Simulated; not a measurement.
# Bands by layer and vacuum level of the (100) face of ZnNi (8-atom slab), part 2 of 3

Wanted: the bands by layer, the work function or ionisation potential, and valence spectra of the (100) face of ZnNi (8-atom slab).

DFT, PBEsol, plane-wave PAW, default files, scalar-relativistic.

So far. Step 2 (The crystal that the slab is cut from): At this lattice the functional leaves a pressure of -9.0 GPa, which narrows the bands against the functional's own equilibrium. The starting moments died away, so the state found is non-magnetic.

## 3. Relaxation

System of this step: ZnNi. The cell holds 8 atoms: 4 Ni and 4 Zn. Its edges and angles: a = 2.754 Å, b = 3.214 Å, c = 23.640 Å, α = 90.0°, β = 90.0°, γ = 90.0°. It derives from ZnNi. How the cell was made: stoichiometric; faces unlike. Regions: L1, 1 atom (1 Ni); L2, 1 atom (1 Zn); L3, 1 atom (1 Ni); mid, 2 atoms (1 Zn and 1 Ni); rest, 3 atoms (2 Zn and 1 Ni). Vacuum lies along c.

The cut or typed positions aren't at rest, and spectra shift with geometry, so the relaxation comes first. 3 atoms are held to stand for the bulk. A dipole correction cancels the field between unlike faces.

input.yaml

```yaml
crystal:
  lattice:
    - [2.7541809127, 0.0, 0.0]
    - [0.0, 3.214, 0.0]
    - [0.0, 0.0, 23.6396331944]
  atoms:
    - { symbol: Ni, position: [1.0, 1.0, 0.703887114], spin: 1.0 }
    - { symbol: Zn, position: [0.5, 0.5, 0.645633653] }
    - { symbol: Ni, position: [1.0, 1.0, 0.587380192], spin: 1.0 }
    - { symbol: Zn, position: [0.5, 0.5, 0.529126731] }
    - { symbol: Ni, position: [1.0, 1.0, 0.470873269], spin: 1.0 }
    - { symbol: Zn, position: [0.5, 0.5, 0.412619808] }
    - { symbol: Ni, position: [1.0, 1.0, 0.354366347], spin: 1.0 }
    - { symbol: Zn, position: [0.5, 0.5, 0.296112886] }
magnetization:
  spin_polarized: true
kpoints:
  mp_grid: { grid: [12, 10, 1] }
scf:
  occupations: { method: fermi_dirac, width: 0.05 }
  n_extra_bands: 8
hamiltonian:
  xc: pbesol
  pseudopotentials: { kind: paw }
output:
  forces: true
  write_potential: true
  volumetric_format: []
efield:
  axis: 3
  dipole_correction: true
relax:
  f_tol: 0.03
  max_steps: 45
  constraints: [{ sites: [5, 6, 7] }]
```

Started as:

```
dft run input.yaml --threads 4 --pin off --max-ram 14336MiB --backend cpu --events-out ev --progress --plain --runs-dir out
```

Numbers of over 12 decimals in the logs are rounded to 6 here.

Log:

```text
[...]
Crystal: 8 atoms, lattice volume = 209.257 Å³
Basis set: ecut = 420 eV, 4113 PW (Γ), exchange–correlation on 40×48×320 points (8 copies of the dense FFT grid, shifted against one another)
Bands: 68, of which v1, the nominal top of the filled ones, is band 60 counted from 1 (59 counted from 0)
Symmetry: 4 space group operations
k-points: 42 of 120
[...]
Starting moments: Σ|m| = 4 μB on 4 of 8 sites
[...]
SCF iter   1: F=—  HF=-36336.431312 eV  |F-HF|=—  |Δ(HF+E_count)|=         —  Δρ=4.00e-2 (↑2.69e-2 ↓4.00e-2)  dr2=1.31e1  dr2_m=4.54e-1  M=2.606 μB ∫|m|=3.100 μB  β_m=0.86  ethr=3.10e-3  p=0.000 e·Å  D=1.04e-7 V/Å  ΔV_dip=-0.00 eV  dr2_dipole=1.84e0  V_vac-E_F(+/−)=6.07/6.07 eV  ⟨swp⟩=9.7  Hψ=28957  notcnv=0  defer=1
[...]
efield: sawtooth ramp at fractional position 0.9500 (placed from the atoms, in the widest stretch of the axis that holds none; the zero of the levels goes with the place), width 0.1000; the density the first Hamiltonian is built on has a dipole p = 0.000 e·Å; the dipole correction subtracts the counter field D = 1.04e-7 V/Å, which shifts the + side's vacuum level by -0.00 eV against the − side's; the planar-averaged density in the ramp window peaks in size at 4.4e-6 e/Å³
[...]
spin=Collinear: LDOS preconditioning applied to the charge; magnetization (m = ρ↑ − ρ↓) channel mixes plain (no charge-response kernel on spin).
SCF iter   2: F=—  HF=-36337.934643 eV  |F-HF|=—  |Δ(HF+E_count)|=    1.50e0  Δρ=1.85e-2 (↑9.07e-3 ↓1.85e-2)  dr2=2.48e0  dr2_m=8.12e-2  M=2.289 μB ∫|m|=2.905 μB  β_m=0.38  ethr=3.10e-3  p=-0.037 e·Å  D=-3.18e-2 V/Å  ΔV_dip=0.75 eV  dr2_dipole=4.90e-1  V_vac-E_F(+/−)=5.33/4.58 eV  ⟨swp⟩=2.3  Hψ=11214  notcnv=0  defer=72
density mixer auto → msr1: a metal under ldos (density of states about μ 2.06 of a free-electron gas's, 54 screened modes)
SCF iter   3: F=—  HF=-36340.892716 eV  |F-HF|=—  |Δ(HF+E_count)|=    2.96e0  Δρ=9.55e-3 (↑8.14e-3 ↓9.55e-3)  dr2=2.93e-1  dr2_m=1.05e-1  M=1.849 μB ∫|m|=2.498 μB  β_m=0.46  ethr=2.06e-3  p=-0.057 e·Å  D=-4.96e-2 V/Å  ΔV_dip=1.17 eV  dr2_dipole=9.24e-3  V_vac-E_F(+/−)=4.86/3.68 eV  ⟨swp⟩=2.5  Hψ=9171  notcnv=0  defer=75
[...]
SCF iter  16: F=-36342.988931 eV  HF=-36342.988932 eV  |F-HF|=4.27e-7  |Δ(HF+E_count)|=   3.42e-7  Δρ=7.84e-6 (↑7.84e-6 ↓7.41e-6)  dr2=4.21e-7  dr2_m=2.17e-9  M=0.000 μB ∫|m|=0.000 μB  ethr=2.61e-10  p=-0.050 e·Å  D=-4.32e-2 V/Å  ΔV_dip=1.02 eV  dr2_dipole=2.06e-8  V_vac-E_F(+/−)=4.59/3.57 eV  ⟨swp⟩=8.5  Hψ=49733  notcnv=0
[...]
SCF 1 converged in 16 iterations: F = -36342.988931 eV  dr2 = 4.21e-7
[...]
relax step   1: F+E_penalty+E_count = -36342.98893149 eV  Δ(F+E_penalty+E_count) = +0.000e0 eV  max|allowed force component| = 1.110e0 eV/Å  Δτ_max = 0.0000 Å  (16 SCF iters, dr2 threshold 2.25e-5 eV, accepted)
[...]
Starting moments: Σ|m| = 4 μB on 4 of 8 sites; this step starts from the density that it was given
[...]
iter 1 solved again at ethr=3.95e-4 eV; its pass at ethr=3.10e-3 eV (dr2=4.74e-1 eV) is discarded
SCF iter   1: F=—  HF=-36342.883220 eV  |F-HF|=—  |Δ(HF+E_count)|=         —  Δρ=2.25e-2 (↑1.63e-2 ↓2.25e-2)  dr2=4.80e-1  dr2_m=6.73e-1  M=-0.085 μB ∫|m|=0.121 μB  β_m=0.30  ethr=3.95e-4  p=-0.050 e·Å  D=-4.32e-2 V/Å  ΔV_dip=1.02 eV  dr2_dipole=1.41e-1  V_vac-E_F(+/−)=4.55/3.53 eV  ⟨swp⟩=1.9  Hψ=25961  notcnv=0  defer=79
efield: sawtooth ramp at fractional position 0.9500 (handed on by an earlier solve), width 0.1000; the density the first Hamiltonian is built on has a dipole p = -0.050 e·Å; the dipole correction subtracts the counter field D = -4.32e-2 V/Å, which shifts the + side's vacuum level by +1.02 eV against the − side's; the planar-averaged density in the ramp window peaks in size at 1.6e-5 e/Å³
[...]
SCF iter   2: F=—  HF=-36342.980504 eV  |F-HF|=—  |Δ(HF+E_count)|=   9.73e-2  Δρ=1.50e-2 (↑1.18e-2 ↓1.50e-2)  dr2=1.30e-1  dr2_m=3.31e-1  M=-0.081 μB ∫|m|=0.112 μB  β_m=0.56  ethr=3.95e-4  p=-0.045 e·Å  D=-3.87e-2 V/Å  ΔV_dip=0.91 eV  dr2_dipole=5.43e-2  V_vac-E_F(+/−)=4.44/3.53 eV  ⟨swp⟩=2.3  Hψ=7361  notcnv=0  defer=90
[...]
SCF iter  10: F=-36343.128757 eV  HF=-36343.128769 eV  |F-HF|=1.24e-5  |Δ(HF+E_count)|=   8.54e-9  Δρ=3.22e-5 (↑2.77e-5 ↓3.22e-5)  dr2=9.12e-6  dr2_m=4.22e-8  M=0.000 μB ∫|m|=0.000 μB  ethr=1.99e-8  p=-0.046 e·Å  D=-4.01e-2 V/Å  ΔV_dip=0.95 eV  dr2_dipole=3.90e-6  V_vac-E_F(+/−)=4.51/3.56 eV  ⟨swp⟩=10.1  Hψ=56027  notcnv=0
the starting moments were not kept: the SCF closed with an absolute magnetisation of 3.3e-4 μB, where they sum to 4 μB in size (4 sites). That is at most 0.1 of that sum. Measured as dr2_m measures the in/out step, that magnetisation stands 7.9e-8 eV from none, at or under the dr2_threshold of 7.7e-5 eV: it is no larger than a step whose dr2_m would equal this threshold.
SCF 2 converged in 10 iterations: F = -36343.128757 eV  dr2 = 9.12e-6
relax step   2: F+E_penalty+E_count = -36343.12875704 eV  Δ(F+E_penalty+E_count) = -1.398e-1 eV  max|allowed force component| = 7.457e-1 eV/Å  Δτ_max = 0.1944 Å  (10 SCF iters, dr2 threshold 7.70e-5 eV, accepted)
[...]
SCF iter  11: F=-36343.204163 eV  HF=-36343.204164 eV  |F-HF|=3.37e-7  |Δ(HF+E_count)|=   1.33e-7  Δρ=6.96e-6 (↑4.69e-6 ↓6.96e-6)  dr2=3.67e-7  dr2_m=1.35e-8  M=-0.000 μB ∫|m|=0.000 μB  ethr=3.26e-9  p=-0.042 e·Å  D=-3.59e-2 V/Å  ΔV_dip=0.85 eV  dr2_dipole=1.89e-7  V_vac-E_F(+/−)=4.41/3.56 eV  ⟨swp⟩=9.4  Hψ=52824  notcnv=0
[...]
SCF 3 converged in 11 iterations: F = -36343.204163 eV  dr2 = 3.67e-7
relax step   3: F+E_penalty+E_count = -36343.20416331 eV  Δ(F+E_penalty+E_count) = -7.541e-2 eV  max|allowed force component| = 1.077e-1 eV/Å  Δτ_max = 0.1966 Å  (11 SCF iters, dr2 threshold 3.48e-5 eV, accepted)
SCF iter   1: F=—  HF=-36343.103646 eV  |F-HF|=—  |Δ(HF+E_count)|=         —  Δρ=1.40e-2 (↑1.05e-2 ↓1.40e-2)  dr2=2.12e-1  dr2_m=2.71e-1  M=-0.024 μB ∫|m|=0.048 μB  β_m=0.30  ethr=2.94e-3  p=-0.042 e·Å  D=-3.59e-2 V/Å  ΔV_dip=0.85 eV  dr2_dipole=7.90e-2  V_vac-E_F(+/−)=4.39/3.54 eV  ⟨swp⟩=5.1  Hψ=16362  notcnv=0  defer=15
[...]
SCF iter  14: F=-36343.214337 eV  HF=-36343.214337 eV  |F-HF|=2.43e-9  |Δ(HF+E_count)|=   1.36e-9  Δρ=6.92e-7 (↑6.92e-7 ↓6.13e-7)  dr2=2.55e-9  dr2_m=2.83e-11  M=-0.000 μB ∫|m|=0.000 μB  ethr=3.93e-12  p=-0.040 e·Å  D=-3.48e-2 V/Å  ΔV_dip=0.82 eV  dr2_dipole=4.61e-11  V_vac-E_F(+/−)=4.39/3.57 eV  ⟨swp⟩=6.9  Hψ=41586  notcnv=0
[...]
SCF 4 converged in 14 iterations: F = -36343.214337 eV  dr2 = 2.55e-9
relax step   4: F+E_penalty+E_count = -36343.21433657 eV  Δ(F+E_penalty+E_count) = -1.017e-2 eV  max|allowed force component| = 1.169e-2 eV/Å  Δτ_max = 0.0937 Å  (14 SCF iters, accepted)
NSCF: frozen V_eff on 42 k-points
the band table was solved once a step of the walk had ended and its energy, with any forces and stress, was formed, with the checks that follow a solve (25921 applications of the Hamiltonian). They found nothing against the state; the energy, forces and stress were not computed again (output.eigenvalues in the input reference)
WARN: The output density's exchange-correlation potential varies sharply where the density is thin. Do not read a vacuum level from v_tot or v_xc, or from such a field of the output density. On a cell that repeats whose density bears no net charge and no dipole along the vacuum's axis use v_es (v_loc + v_h of the components); under efield.dipole_correction with no amplitude use v_es + v_field, which holds any externa [...]
SCF converged after 14 iterations
Magnetization: -0.0000 μB (60.0000 up, 60.0000 down)
Absolute magnetization: 0.0000 μB (∫|ρ↑−ρ↓|, with the PAW one-centre terms)
[...]
Per-site moments (μB) at R_I (Å): [(-4.509768026950988e-6, 0.987457), (2.0289606452775323e-7, 0.987457), (-1.8648459075791248e-6, 1.023567), (1.1229975703289272e-7, 1.023567), (-4.543613265984017e-7, 1.021776), (1.772742838289851e-8, 1.021776), (1.996753657734191e-7, 1.041528), (1.1061164789780295e-8, 1.041528)]
Free energy (F): -36343.214337 eV
[...]
Internal energy: -36343.185986 eV  (E = F + TS)
E sigma→0 (E₀):  -36343.200161 eV
Entropy (-TS):   -0.028350 eV (-3.544 meV/atom)
Fermi energy:    4.749824 eV
Dipole field:    D = -0.034744 V/Å  (p = -0.040179 e·Å, saw-weighted, corrected)
Work function:   Φ+ = 4.3922 eV   Φ− = 3.5708 eV
Levels:          The Fermi level and band energies are counted from a zero that moves with the ramp; work functions are not
[...]
--- Forces (eV/Å), atoms counted from 1 ---
  atom   1  Ni     0.00000000     0.00000000     0.00702912
  atom   2  Zn     0.00000000     0.00000000     0.00001028
  atom   3  Ni     0.00000000     0.00000000     0.01169319
  atom   4  Zn     0.00000000     0.00000000    -0.00154048
  atom   5  Ni     0.00000000     0.00000000    -0.00897651
  atom   6  Zn     0.00000000     0.00000000    -0.35951757
  atom   7  Ni     0.00000000     0.00000000    -0.36624835
  atom   8  Zn     0.00000000     0.00000000     0.71756392
  max |Σ_I F_I| component: 1.36e-5 eV/Å
--- Band table (eV; the first three rows and the last of 84) ---
  k-point 0 ↑: bands = [... 56 lower, 3.8399, 4.0255, 4.2984, 4.3083, 4.5318, 5.1526, 6.8860, 8.3857, ... 4 higher]
  k-point 1 ↑: bands = [... 56 lower, 3.8631, 3.9753, 4.2739, 4.3173, 4.6202, 5.2163, 6.9812, 7.7228, ... 4 higher]
  k-point 2 ↑: bands = [... 56 lower, 3.8672, 3.8852, 4.2213, 4.3308, 4.7863, 5.4119, 6.0010, 6.9030, ... 4 higher]
  k-point 41 ↓: bands = [... 56 lower, 4.4113, 4.5976, 5.3219, 5.5821, 6.8660, 7.2410, 7.4877, 7.8072, ... 4 higher]
--- Relaxed structure (4 steps of the walk, 4 accepted, 0 SCFs on fresh bases) ---
  F+E_penalty+E_count = -36343.21433657 eV   max|allowed force component| = 1.169e-2 eV/Å
  atoms:
    - { symbol: Ni, position: [1.0, 1.0, 0.683437] }
    - { symbol: Zn, position: [0.5, 0.5, 0.636112] }
    - { symbol: Ni, position: [1.0, 1.0, 0.578242] }
    - { symbol: Zn, position: [0.5, 0.5, 0.523439] }
    - { symbol: Ni, position: [1.0, 1.0, 0.467070] }
    - { symbol: Zn, position: [0.5, 0.5, 0.412619808] }
    - { symbol: Ni, position: [1.0, 1.0, 0.354366347] }
    - { symbol: Zn, position: [0.5, 0.5, 0.296112886] }
```

Elapsed: 4.4 min, on 4 threads of Arm Neoverse V2, shared host; peak memory 1.2 GiB.

Relaxation path:

```
step  energy less that of the first step (eV)  largest force component (eV/Å)
   1                                   0.0000                          1.1102
   2                                  -0.1398                          0.7457
   3                                  -0.2152                          0.1077
   4                                  -0.2254                          0.0117
```

Forces are held to the 4 operations that the run works with; a distortion that breaks them can't arise in this run.

The atoms that moved most (Å):

```csv
atom,dx,dy,dz,length
Ni1,0.000,0.000,-0.483,0.483
Zn2,0.000,0.000,-0.225,0.225
Ni3,0.000,0.000,-0.216,0.216
Zn4,0.000,0.000,-0.134,0.134
Ni5,0.000,0.000,-0.090,0.090
```

This step gave:

| Property | Result |
| --- | --- |
| free energy | -36343.2143 eV |
| energy at zero smearing | -36343.2002 eV |
| smearing term TS | 0.02835 eV |
| Fermi energy | 4.750 eV |
| symmetry operations | 4 |
| work function, upper face | 4.392 eV |
| work function, lower face | 3.571 eV |

The relaxation ends 28 meV an atom lower, with a largest force component of 0.012 eV/Å on the free atoms. No moment survives the cycle: this start ends non-magnetic.

## 4. Bands by layer

The main run: bands along the zone's path, each state's share in the top and middle regions, the DOS and the planar potential.

input.yaml

```yaml
crystal:
  lattice:
    - [2.7541809127, 0.0, 0.0]
    - [0.0, 3.214, 0.0]
    - [0.0, 0.0, 23.6396331944]
  atoms:
    - { symbol: Ni, position: [1.0, 1.0, 0.6834371417], spin: 1.0 }
    - { symbol: Zn, position: [0.5, 0.5, 0.6361116358] }
    - { symbol: Ni, position: [1.0, 1.0, 0.5782417689], spin: 1.0 }
    - { symbol: Zn, position: [0.5, 0.5, 0.5234385048] }
    - { symbol: Ni, position: [1.0, 1.0, 0.4670704529], spin: 1.0 }
    - { symbol: Zn, position: [0.5, 0.5, 0.412619808] }
    - { symbol: Ni, position: [1.0, 1.0, 0.354366347], spin: 1.0 }
    - { symbol: Zn, position: [0.5, 0.5, 0.296112886] }
magnetization:
  spin_polarized: true
kpoints:
  mp_grid: { grid: [14, 12, 1] }
scf:
  occupations: { method: fermi_dirac, width: 0.05 }
  n_extra_bands: 8
hamiltonian:
  xc: pbesol
  pseudopotentials: { kind: paw }
output:
  forces: true
  write_potential: true
  volumetric_format: []
  dos:
    projected: true
    de: 0.05
    e_range: [-30, 12]
    method: { smearing: { sigma: 0.15, scheme: gaussian } }
  eigenstates:
    kpoints:
      - [0.5, 0.0, 0.0]
      - [0.45833333, 0.0, 0.0]
      - [0.41666667, 0.0, 0.0]
      - [0.375, 0.0, 0.0]
      - [0.33333333, 0.0, 0.0]
      - [0.29166667, 0.0, 0.0]
      # [... 40 more points ...]
      - [0.5, 0.08333333, 0.0]
      - [0.5, 0.04166667, 0.0]
    e_range: [-8.0, 4.0]
    unfold:
      supercell_matrix: [[1, 0, 0], [0, 1, 0], [0, 0, 1]]
      layers:
        axis: 3
        edges: [0.126906, 0.383493, 0.413514, 0.566036, 0.607176, 0.852643]
efield:
  axis: 3
  dipole_correction: true
```

Log:

```text
[...]
Crystal: 8 atoms, lattice volume = 209.257 Å³
Basis set: ecut = 420 eV, 4113 PW (Γ), exchange–correlation on 40×48×320 points (8 copies of the dense FFT grid, shifted against one another)
Bands: 68, of which v1, the nominal top of the filled ones, is band 60 counted from 1 (59 counted from 0)
Symmetry: 4 space group operations
k-points: 56 of 168
[...]
Starting moments: Σ|m| = 4 μB on 4 of 8 sites
[...]
SCF iter   1: F=—  HF=-36336.905915 eV  |F-HF|=—  |Δ(HF+E_count)|=         —  Δρ=7.26e-2 (↑4.60e-2 ↓7.26e-2)  dr2=1.42e1  dr2_m=5.17e0  M=0.585 μB ∫|m|=0.885 μB  β_m=0.35  ethr=3.10e-3  p=-0.000 e·Å  D=-1.57e-7 V/Å  ΔV_dip=0.00 eV  dr2_dipole=1.80e0  V_vac-E_F(+/−)=6.18/6.18 eV  ⟨swp⟩=10.3  Hψ=41238  notcnv=0
[...]
SCF iter  18: F=-36343.216102 eV  HF=-36343.216102 eV  |F-HF|=6.69e-10  |Δ(HF+E_count)|=  9.31e-10  Δρ=4.57e-7 (↑4.21e-7 ↓4.57e-7)  dr2=1.42e-9  dr2_m=4.67e-11  M=0.000 μB ∫|m|=0.000 μB  ethr=2.76e-12  p=-0.040 e·Å  D=-3.44e-2 V/Å  ΔV_dip=0.81 eV  dr2_dipole=5.41e-13  V_vac-E_F(+/−)=4.39/3.57 eV  ⟨swp⟩=8.6  Hψ=52737  notcnv=0
SCF 1 converged in 18 iterations: F = -36343.216102 eV  dr2 = 1.42e-9
[...]
efield: sawtooth ramp at fractional position 0.9398 (kept from the solve that this one continues, or follows in the run), width 0.1000; the density the first Hamiltonian is built on has a dipole p = -0.040 e·Å; the dipole correction subtracts the counter field D = -3.44e-2 V/Å, which shifts the + side's vacuum level by +0.81 eV against the − side's; the planar-averaged density in the ramp window peaks in size at 5.5e-6 e/Å³
SCF converged after 18 iterations
Magnetization: 0.0000 μB (60.0000 up, 60.0000 down)
Absolute magnetization: 0.0000 μB (∫|ρ↑−ρ↓|, with the PAW one-centre terms)
[...]
Per-site moments (μB) at R_I (Å): [(4.481083440801798e-6, 0.987457), (-2.39718898163566e-7, 0.987457), (2.306707244151375e-6, 1.023567), (-1.9230702675385166e-7, 1.023567), (7.921568654683965e-7, 1.021776), (-1.481361922768237e-7, 1.021776), (1.3380778898239048e-6, 1.041528), (-1.3480831244032446e-7, 1.041528)]
Free energy (F): -36343.216102 eV
[...]
Internal energy: -36343.186142 eV  (E = F + TS)
E sigma→0 (E₀):  -36343.201122 eV
Entropy (-TS):   -0.029960 eV (-3.745 meV/atom)
Fermi energy:    4.755976 eV
Dipole field:    D = -0.034419 V/Å  (p = -0.039803 e·Å, saw-weighted, corrected)
Work function:   Φ+ = 4.3861 eV   Φ− = 3.5725 eV
[...]
--- Forces (eV/Å), atoms counted from 1 ---
  atom   1  Ni     0.00000000     0.00000000     0.01106658
  atom   2  Zn     0.00000000     0.00000000    -0.00511655
  atom   3  Ni     0.00000000     0.00000000     0.01849655
  atom   4  Zn     0.00000000     0.00000000    -0.02789699
  atom   5  Ni     0.00000000     0.00000000    -0.01305347
  atom   6  Zn     0.00000000     0.00000000    -0.34274152
  atom   7  Ni     0.00000000     0.00000000    -0.36610069
  atom   8  Zn     0.00000000     0.00000000     0.72535025
  max |Σ_I F_I| component: 4.16e-6 eV/Å
--- Band table (eV; the first three rows and the last of 112) ---
  k-point 0 ↑: bands = [... 56 lower, 3.8538, 4.0324, 4.3014, 4.3153, 4.5361, 5.1654, 6.8970, 8.3864, ... 4 higher]
  k-point 1 ↑: bands = [... 56 lower, 3.8720, 3.9965, 4.2838, 4.3219, 4.6001, 5.2093, 6.9649, 8.0029, ... 4 higher]
  k-point 2 ↑: bands = [... 56 lower, 3.8931, 3.9130, 4.2441, 4.3326, 4.7391, 5.3449, 6.5818, 7.0944, ... 4 higher]
  k-point 55 ↓: bands = [... 56 lower, 4.4176, 4.6044, 5.3330, 5.5932, 6.8791, 7.2548, 7.5016, 7.8270, ... 4 higher]
```

Elapsed: 2.6 min, on 4 threads; peak memory 1.4 GiB; 10 min of CPU time.

Numbers from this step:

```yaml
free_energy: -36343.2161 eV
energy_at_zero_smearing: -36343.2011 eV
smearing_term_ts: 0.02996 eV
fermi_energy: 4.756 eV
zero_of_energy: Fermi level
share_of_occupied_states_in_no_projected_shell: 0.0293 of the occupied states in the window
dos_at_the_fermi_level: 3.564 states/eV/cell
work_function_upper_face: 4.386 eV
work_function_lower_face: 3.572 eV
```

A(k,E), total, spin up over k along the path and E. Zero: Fermi level.

Ten even steps from '0' (0.1 eV⁻¹) to '9' (18.5 eV⁻¹), each cell a mean:
```
000000000000000000000222000000
000000000000000000000111000000
000000000100000000000010000000
000000000000000000010001000000
001000000000000000100000101000
010000000001100001100010011100
210000000001110001111111112222
110001111111222222222222222211
333223333333345554444443333233
566555444445566643332222223445
334554333333332333332222223333
223334444443222222222222233322
111100000112210000012223221111
110000000001100011122222221111
100000000000011111111111122211
100000000000010011101000011111
000000000000001111110000000000
000000000000001111100000000000
010000000000111110000000000000
223223333333333322233444322222
788999888888887788986666678887
665556555555555566566666666666
```
Columns: k along the path (Å⁻¹) from 0 to 4.24 (not evenly spaced); rows upwards: E (eV) from -7.7 to 3.7.

A(k,E), total, spin dn over k along the path and E. Zero: Fermi level.

Ten even steps from '0' (0.1 eV⁻¹) to '9' (18.5 eV⁻¹), each cell a mean:
```
000000000000000000000222000000
000000000000000000000111000000
000000000100000000000010000000
000000000000000000010001000000
001000000000000000100000101000
010000000001100001100010011100
210000000001110001111111112222
110001111111222222222222222211
333223333333345554444443333233
566555444445566643332222223445
334554333333332333332222223333
223334444443222222222222233322
111100000112210000012223221111
110000000001100011122222221111
100000000000011111111111122211
100000000000010011101000011111
000000000000001111110000000000
000000000000001111100000000000
010000000000111110000000000000
223223333333333322233444322222
788999888888887788986666678887
665556555555555566566666666666
```
Columns: k along the path (Å⁻¹) from 0 to 4.24 (not evenly spaced); rows upwards: E (eV) from -7.7 to 3.7.

A(k,E), top over k along the path and E. Zero: Fermi level.

Ten even steps from '0' (0.0 eV⁻¹) to '9' (10.0 eV⁻¹), each cell a mean:
```
000000000000000000100011000000
000000000001100001000000000000
000000000000122210000000000000
000000000000000000010001010000
011000000000000000100000101000
110000000001100001110011011311
211111000011210011111111111123
211112444433344443333443222212
566666555554457755455334555455
556543222233454444421111123455
222334444443222223322111123322
112111121121111111112333331110
011000000001100000001233211011
100000000000100000011111111000
100000000000010000110000111221
000000000000000011100000000001
000000000000001111100000000000
000000111000001111000000000000
000000000000111110000000000000
223223444444444333234444432222
778998777778876678976666678877
444334333333344443344444444444
```
Columns: k along the path (Å⁻¹) from 0 to 4.24 (not evenly spaced); rows upwards: E (eV) from -7.7 to 3.7.

(Continued in part 3 of 3.)

[Logs are printed without paths, hosts, clocks, repeated set-up lines and the standing remarks that a program may print on its own settings, such as how far it seeks lower states.]

[Hosts, paths, dates, database ids (printed as entryN), source tags and the programs' standing remarks are cut or masked in the printed files.]

[Maps of the electrostatic potential energy from the program leave out the sawtooth potential of an applied field or a dipole correction, so their vacuum need not be flat; work functions include it.]
